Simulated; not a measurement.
# Si_Ga (+1) in a 72-atom cell of GaN (P6_3mc), part 2 of 2

How does the lattice of GaN (P6_3mc) respond to Si_Ga at charge +1, and which states lie at the filling edge? The model is a cell of 72 host atoms with 1 Ga taken out and 1 Si put in.

Plane-wave PAW DFT, r2SCAN; relaxation and single points of a defect supercell at fixed charge in a uniform background.

So far: Starting point; Geometry, r2SCAN.

## Step 2: Geometry, r2SCAN (continued)

Level of this step: plane-wave PAW DFT, r2SCAN; relaxation of all atoms of a defect supercell at fixed charge in a uniform background; PAW set soft_1.

Step by step:

| step | energy less that of the first step (eV) | largest force component (eV/Å) |
| --- | --- | --- |
| 1 | 0.0000 | 3.2624 |
| 2 | -2.1922 | 2.0599 |
| 3 | -2.9840 | 0.1811 |
| 4 | -2.9927 | 0.0935 |
| 5 | -2.9958 | 0.0120 |
| 6 | -2.9958 | 0.0120 |

The atoms that moved most (Å, from the sites as typed, ahead of the random displacement, the mean shift of all atoms taken out):

| atom | dx | dy | dz | length |
| --- | --- | --- | --- | --- |
| N40 | 0.003 | -0.001 | -0.162 | 0.162 |
| N11 | 0.127 | 0.079 | 0.051 | 0.158 |
| N43 | -0.005 | -0.149 | 0.051 | 0.158 |
| N35 | -0.129 | 0.074 | 0.052 | 0.157 |
| N39 | -0.010 | 0.006 | -0.026 | 0.028 |
| N47 | -0.002 | -0.008 | -0.027 | 0.028 |
| N15 | 0.006 | 0.006 | -0.027 | 0.028 |
| Ga37 | 0.011 | -0.007 | -0.022 | 0.025 |

The largest force component ends at 0.0120 eV/Å, within the tolerance of 0.02 eV/Å. The energy fell by 3.00 eV, counted from the randomly displaced start.

Neighbours of Si34 at the end:

| atom | distance (Å) |
| --- | --- |
| N43 | 1.788 |
| N11 | 1.789 |
| N35 | 1.789 |
| N40 | 1.790 |
| Ga45 | 3.162 |
| Ga13 | 3.162 |
| Ga37 | 3.166 |
| Ga41 | 3.170 |
| Ga9 | 3.171 |
| Ga33 | 3.174 |
| Ga58 | 3.179 |
| Ga26 | 3.180 |
| Ga2 | 3.182 |
| Ga66 | 3.183 |
| Ga42 | 3.184 |
| Ga10 | 3.184 |

## Step 3: Levels and charges at this geometry

The relaxed structure is kept and the sampling changed to a 2×2×2 shifted mesh. This run also reports how far each state near the gap is spread.

The sampling is now a 2×2×2 shifted mesh.

File qp1.point/input.yaml:

```yaml
crystal:
  checkpoint: "../qp1.relax.run"
  host: checkpoint
total_charge: 1
basis:
  ecutwfc: 500
  xc_grid: 2
hamiltonian:
  xc: r2scan
  pseudopotentials: { kind: paw, paw: { folder: soft_1 } }
kpoints:
  mp_grid: { grid: [2, 2, 2], shift: [0.5, 0.5, 0.5] }
scf:
  occupations: { method: fermi_dirac, width: 0.01 }
  max_iter: 80
output:
  forces: true
  eigenvalues: true
  charged_corrections:
    epsilon: [5.83, 5.83, 6.02]
    static_epsilon: [10.1, 10.1, 11.19]
    defect_position: [0.444444, 0.555556, 0.499553]
  eigenstates: { localisation: true }
  populations: true
  band_densities: [{ bands: [v1, v1] }, { bands: [c1, c1] }]
  write_density: true
  write_potential: true
  volumetric_format: npy
checkpoint:
  read: "../qp1.relax.run"
  write: "../qp1.point.run"
  compress: false
  write_wavefunctions: false
  write_every: 100000
```

Launch:

```console
> dft run input.yaml --threads 4 --pin off --max-ram 15073MiB --backend cpu --events-out ev --progress --plain --runs-dir out
```

Numbers of over 12 decimals in the logs are rounded to 6 here.

The log of the run:

```text
[...]
crystal.checkpoint: the structure is that of <dir>, a `relax` run, at its step 6: its result, under r2scan at a charge of 1 e; 72 atoms read, 0 with a starting moment; crystal.structure_sha256 for this input is
[...]
Crystal: 72 atoms, lattice volume = 818.845 Å³
Basis set: ecut = 500 eV, 20899 PW (Γ), exchange–correlation on 144×144×160 points (8 copies of the dense FFT grid, shifted against one another)
Bands: 391, of which v1, the nominal top of the filled ones, is band 319 counted from 1 (318 counted from 0)
Symmetry: 1 space group operations
[...]
k-points: 4 of 8 (time reversal used)
[...]
SCF iter   7: F=-147211.202755 eV  HF=-147211.202755 eV  |F-HF|=4.05e-8  |Δ(HF+E_count)|=   6.30e-8  Δρ=2.67e-6  dr2=5.25e-8  dr2_τ=7.20e-9  ethr=1.57e-11  ⟨swp⟩=7.5  Hψ=10900  notcnv=0
SCF 1 converged in 7 iterations: F = -147211.202755 eV  dr2 = 5.25e-8
[...]
SCF converged after 7 iterations
Free energy (F): -147211.202755 eV
[...]
Internal energy: -147211.202755 eV  (E = F + TS)
E sigma→0 (E₀):  -147211.202755 eV
Fermi energy:    10.945680 eV
[...]
--- Forces (eV/Å), atoms counted from 1 ---
  atom   1  Ga    -0.00987760     0.00705510     0.00343757
  atom   2  Ga     0.01525579     0.01995142    -0.00387792
  [... 8 atoms left out ...]
  atom  11  N      0.03332057    -0.05084782     0.02620115
  [... 1 atom left out ...]
  atom  13  Ga    -0.01119284     0.00416160     0.00462086
  [... 20 atoms left out ...]
  atom  34  Si    -0.01917247     0.00648483    -0.00290592
  atom  35  N     -0.03954554     0.02850742    -0.00020357
  [... 1 atom left out ...]
  atom  37  Ga    -0.01243444     0.00485488     0.00229714
  [... 2 atoms left out ...]
  atom  40  N     -0.00190554    -0.00399679    -0.05983168
  atom  41  Ga    -0.00657999     0.00135471    -0.00403769
  [... 1 atom left out ...]
  atom  43  N      0.06414860    -0.00102022     0.02651521
  [... 1 atom left out ...]
  atom  45  Ga    -0.00984750     0.01005537     0.00371682
  [... 12 atoms left out ...]
  atom  58  Ga     0.01231817    -0.00156963     0.00650953
  [... 14 atoms left out ...]
  max |Σ_I F_I| component: 4.81e-3 eV/Å
[...]
F Makov-Payne    = n/a  (the rows are of the electrons' constant alone; dft place-levels tells what screens the charge)
[...]
--- Band table (eV) ---
[...]
[... further k-points left out ...]
--- Löwdin populations: 72 sites ---
  site symbol       q [e]
     0     Ga     12.1398
     1     Ga     12.1412
  [... 8 atoms left out ...]
    10      N      5.8236
  [... 1 atom left out ...]
    12     Ga     12.1410
  [... 20 atoms left out ...]
    33     Si      2.6167
    34      N      5.8236
  [... 1 atom left out ...]
    36     Ga     12.1411
  [... 2 atoms left out ...]
    39      N      5.8287
    40     Ga     12.1440
  [... 1 atom left out ...]
    42      N      5.8237
  [... 1 atom left out ...]
    44     Ga     12.1409
  [... 12 atoms left out ...]
    57     Ga     12.1409
  [... 14 atoms left out ...]
  spilling = 0.001875 (of n_electrons = 638.000000)
--- Band densities, each state counted as filled ---
  window                                       electrons  max residual (eV)  cut levels
  bands: [v1, v1]                               2.000000             1.5e-9           0
  bands: [c1, c1]                               2.000000             1.3e-4           0
```

The job ended after 2.6 min (4 threads of Arm Neoverse V2, shared host; peak memory 7.1 GiB; 10 min of CPU time).

In the SCF lines HF is the Harris–Foulkes energy and dr2 the Hartree energy of the density residual, in eV; the loop may stop once dr2 is under the threshold and the program's other checks hold. Hψ counts applications of the Hamiltonian.

Under r2SCAN at a 2×2×2 shifted mesh the largest force component on this structure is 0.06 eV/Å.

States next to the filling edge at the first k-point, on the run's own zero (eigenstates.tsv). The participation number counts the atoms that a state is spread over, of 72; bands count from 0.

| spin | band | energy (eV) | occupation | participation | largest share on | share |
| --- | --- | --- | --- | --- | --- | --- |
| both | 313 | 8.707 | 2.00 | 40.0 | N72 | 0.05 |
| both | 314 | 8.779 | 2.00 | 45.0 | N31 | 0.04 |
| both | 315 | 8.793 | 2.00 | 40.8 | N39 | 0.05 |
| both | 316 | 8.856 | 2.00 | 42.0 | N44 | 0.04 |
| both | 317 | 9.046 | 2.00 | 44.4 | N51 | 0.03 |
| both | 318 | 9.104 | 2.00 | 41.9 | N55 | 0.04 |
| both | 319 | 13.224 | 0.00 | 68.8 | N27 | 0.02 |
| both | 320 | 13.967 | 0.00 | 58.2 | Ga10 | 0.03 |
| both | 321 | 14.036 | 0.00 | 60.8 | N39 | 0.02 |
| both | 322 | 14.243 | 0.00 | 61.8 | Ga42 | 0.04 |
| both | 323 | 14.277 | 0.00 | 64.0 | Ga58 | 0.03 |

Under r2SCAN at the first k-point of a 2×2×2 shifted mesh, the highest filled state is spread over 42 of 72 atoms, and the lowest empty one, 4.12 eV above it, is spread over 69 of 72 atoms.

Löwdin populations of the atoms near the centre, and their excess over far atoms of the same element, which can also hold differences between inequivalent host sites (the log counts sites from 0):

| atom | distance from the centre (Å) | electrons | excess |
| --- | --- | --- | --- |
| Si34 | 0.01 | 2.617 | - |
| N43 | 1.78 | 5.824 | 0.013 |
| N35 | 1.79 | 5.824 | 0.013 |
| N40 | 1.79 | 5.829 | 0.018 |
| N11 | 1.80 | 5.824 | 0.013 |
| Ga45 | 3.16 | 12.141 | 0.000 |
| Ga37 | 3.16 | 12.141 | 0.001 |
| Ga13 | 3.16 | 12.141 | 0.001 |

Smooth density of the highest filled band in the ac plane at fractional y = 0.556, through the centre, with atoms of Ga and N and Si within 0.45 Å of it.

Ten steps, logarithmic in the rise over the least value, from '_' (0.00 × 1e-2 Å⁻³) to '@' (2.64 × 1e-2 Å⁻³), each cell a mean:
```
++--**##====******++--**##====++****++--**##====**####
**--....::==**####++--......==**####**--....::++**####
==::____..--++++++==::____..--==++++==::____..--++**++
::________..::--::::..______..::::--::..______..::----
________....________________________________....______
::--::--====::..__....____::..____..----::::==--::....
++######%%**==....--++++==**==::..::++##%%##%%**==..::
++%%@@@@@@##==....==##%%%%%%**--..--++%%@@@@@@##==..::
==****==**++--....==**##++##++::__::==****++**++--__..
::::::__::::..__..::----::----..____..::..__::::..____
____....________....::..__........______....______....
..::++**==....::::::..____..::::::::..::++**--..::----
--::==++::..--====--::..__..--======::..==++::::==++++
--..______..--++==--::____..::======::______..--++++++
::..______..::----::________..::::::..________::--====
________________________________________________......
....____......____....____......____....____......__..
--==----++==--....----::::====::..::--==----++==--::::
++##%%%%@@##==::::++######%%**==..--++##%%%%@@##==::::
++%%@@@@@@##==..::++%%@@@@@@##==..--**%%@@@@@@##==..::
==****++**++--....==****==**++::__::==****++**++::__..
..::..__......____..::..__....______..::..__....______
....::::............__..................::::::....::..
--==##%%**----====----##%%++----====--==%%%%**--======
```
Columns run along a (9.5 Å), rows up along c (10.4 Å). Atoms in or near the plane, at fractional coordinates: Ga at (0.11, 0.50), N at (0.11, 0.19), Ga at (0.11, 0.00), N at (0.11, 0.69), Si at (0.44, 0.50), N at (0.44, 0.19), Ga at (0.44, 0.00), N at (0.44, 0.67), Ga at (0.78, 0.50), N at (0.78, 0.19), Ga at (0.78, 0.00), N at (0.78, 0.69).

Smooth density of the lowest empty band in the ac plane at fractional y = 0.556, through the centre, with atoms of Ga and N and Si within 0.45 Å of it.

Ten even steps from '0' (-1.12 × 1e-2 Å⁻³) to '9' (3.39 × 1e-2 Å⁻³), each cell a mean:
```
222122222222122222222122222
222322222222322222223322222
222222222222322222222222222
222222222222222222222222222
222222333322223333222222333
222322333222222333222322233
235642233235642232236642222
247963222248963222247853222
234532222234542222234532222
222222222222322222222222222
333233222222233222333233222
231023222222233222231023222
232132222222222222232132222
223332222223332222223332222
223332222223322222223332222
222222222222222222222222222
222222333222222333322222333
223322233223322333223322233
236752222236752222236752222
247863222247863222247853222
224432222234432222234432222
222222222222222222222222222
333233322332233222333233222
231023222231023222231023222
```
Columns run along a (9.5 Å), rows up along c (10.4 Å). Atoms in or near the plane, at fractional coordinates: Ga at (0.11, 0.50), N at (0.11, 0.19), Ga at (0.11, 0.00), N at (0.11, 0.69), Si at (0.44, 0.50), N at (0.44, 0.19), Ga at (0.44, 0.00), N at (0.44, 0.67), Ga at (0.78, 0.50), N at (0.78, 0.19), Ga at (0.78, 0.00), N at (0.78, 0.69).

Valence density in the ac plane at fractional y = 0.556, through the centre, with atoms of Ga and N and Si within 0.45 Å of it. It is the smooth field of the valence electrons, not physical close to the nuclei.

Ten steps, logarithmic in the rise over the least value, from '_' (0 e/Å³) to '@' (31 e/Å³), each cell a mean:
```
..--##%%++::........--##%%++::........--##%%++::......
....::--::............::--::............::--::........
______________....______________....______________....
______________________________________________________
______________________________________________________
....::::::..............................::::::........
..--==++==::........::====--::........--==++==::......
..--++++==::..____..--++++==::..____..--++++==::..____
..::--==--..______..--======::______..::--==--..______
__..::::::..________..----::..________..::::::..______
__::==++--..________..........________::==++--..______
..==%%@@**::..........______..........==%%@@**::..____
..--##%%++::..::::::..____....::::....--##%%++::......
....::::........::......__....::::......::::::........
______________......__________......______________....
______________________________________________________
______________________________________________________
....::::::............::::::............::::::........
..--==++==::........--======::........--==++==::......
..--++++==::..____..--++++==::..____..--++++==::..____
..::--==--..______..::====--..______..::--==--..______
__..::::....________..::::::..________..::::..________
__::==++--..________::==++--..________::==++--..______
..==%%@@**::..____..==%%@@**::..____..==%%@@**::..____
```
Columns run along a (9.5 Å), rows up along c (10.4 Å). Atoms in or near the plane, at fractional coordinates: Ga at (0.11, 0.50), N at (0.11, 0.19), Ga at (0.11, 0.00), N at (0.11, 0.69), Si at (0.44, 0.50), N at (0.44, 0.19), Ga at (0.44, 0.00), N at (0.44, 0.67), Ga at (0.78, 0.50), N at (0.78, 0.19), Ga at (0.78, 0.00), N at (0.78, 0.69).

## Step 4: Summary of results

- charge: +1
- total moment: none, the run has no spin polarisation
- energy gained in the first finished relaxation of this state as set up: 3.00 eV, from the randomly displaced start
- largest displacement from the ideal sites: 0.16 Å
- neighbours of Si34: N 1.79, N 1.79, N 1.79, N 1.79, Ga 3.16, Ga 3.16, Ga 3.17, Ga 3.17, Ga 3.17, Ga 3.17, Ga 3.18, Ga 3.18, Ga 3.18, Ga 3.18 Å
- move of Si34 off its site: 0.00 Å
- highest filled state at the first k-point: spread over 42 of 72 atoms
- lowest empty state at the first k-point: 4.12 eV above it, spread over 69 of 72 atoms

At charge +1 the cell relaxes by 3.00 eV from its start (a figure that depends in part on that start) in its first finished relaxation; after the last one (r2SCAN) atoms stand up to 0.16 Å from the ideal sites; at the first k-point the highest filled state is spread over 42 of 72 atoms and the lowest empty one lies 4.12 eV above it. The energy fell by 2.996 eV from the randomly displaced start; against the sites as typed, N40 ends farthest off, by 0.16 Å, once the mean shift is taken out. What this leaves open: r2SCAN makes the gap too small and tends to spread out bound carriers.

[Logs are printed without paths, hosts, clocks, repeated set-up lines and the standing remarks that a program may print on its own settings, such as how far it seeks lower states.]

[Hosts, paths, dates, database ids (printed as entryN), source tags and the programs' standing remarks are cut or masked in the printed files.]

[A defect's name tells the site on which it was built; relaxed atoms can leave that site.]

[For some hosts the program warned that the k-mesh of the response run may be too coarse for force constants and the static dielectric constant; such warnings are not shown here.]
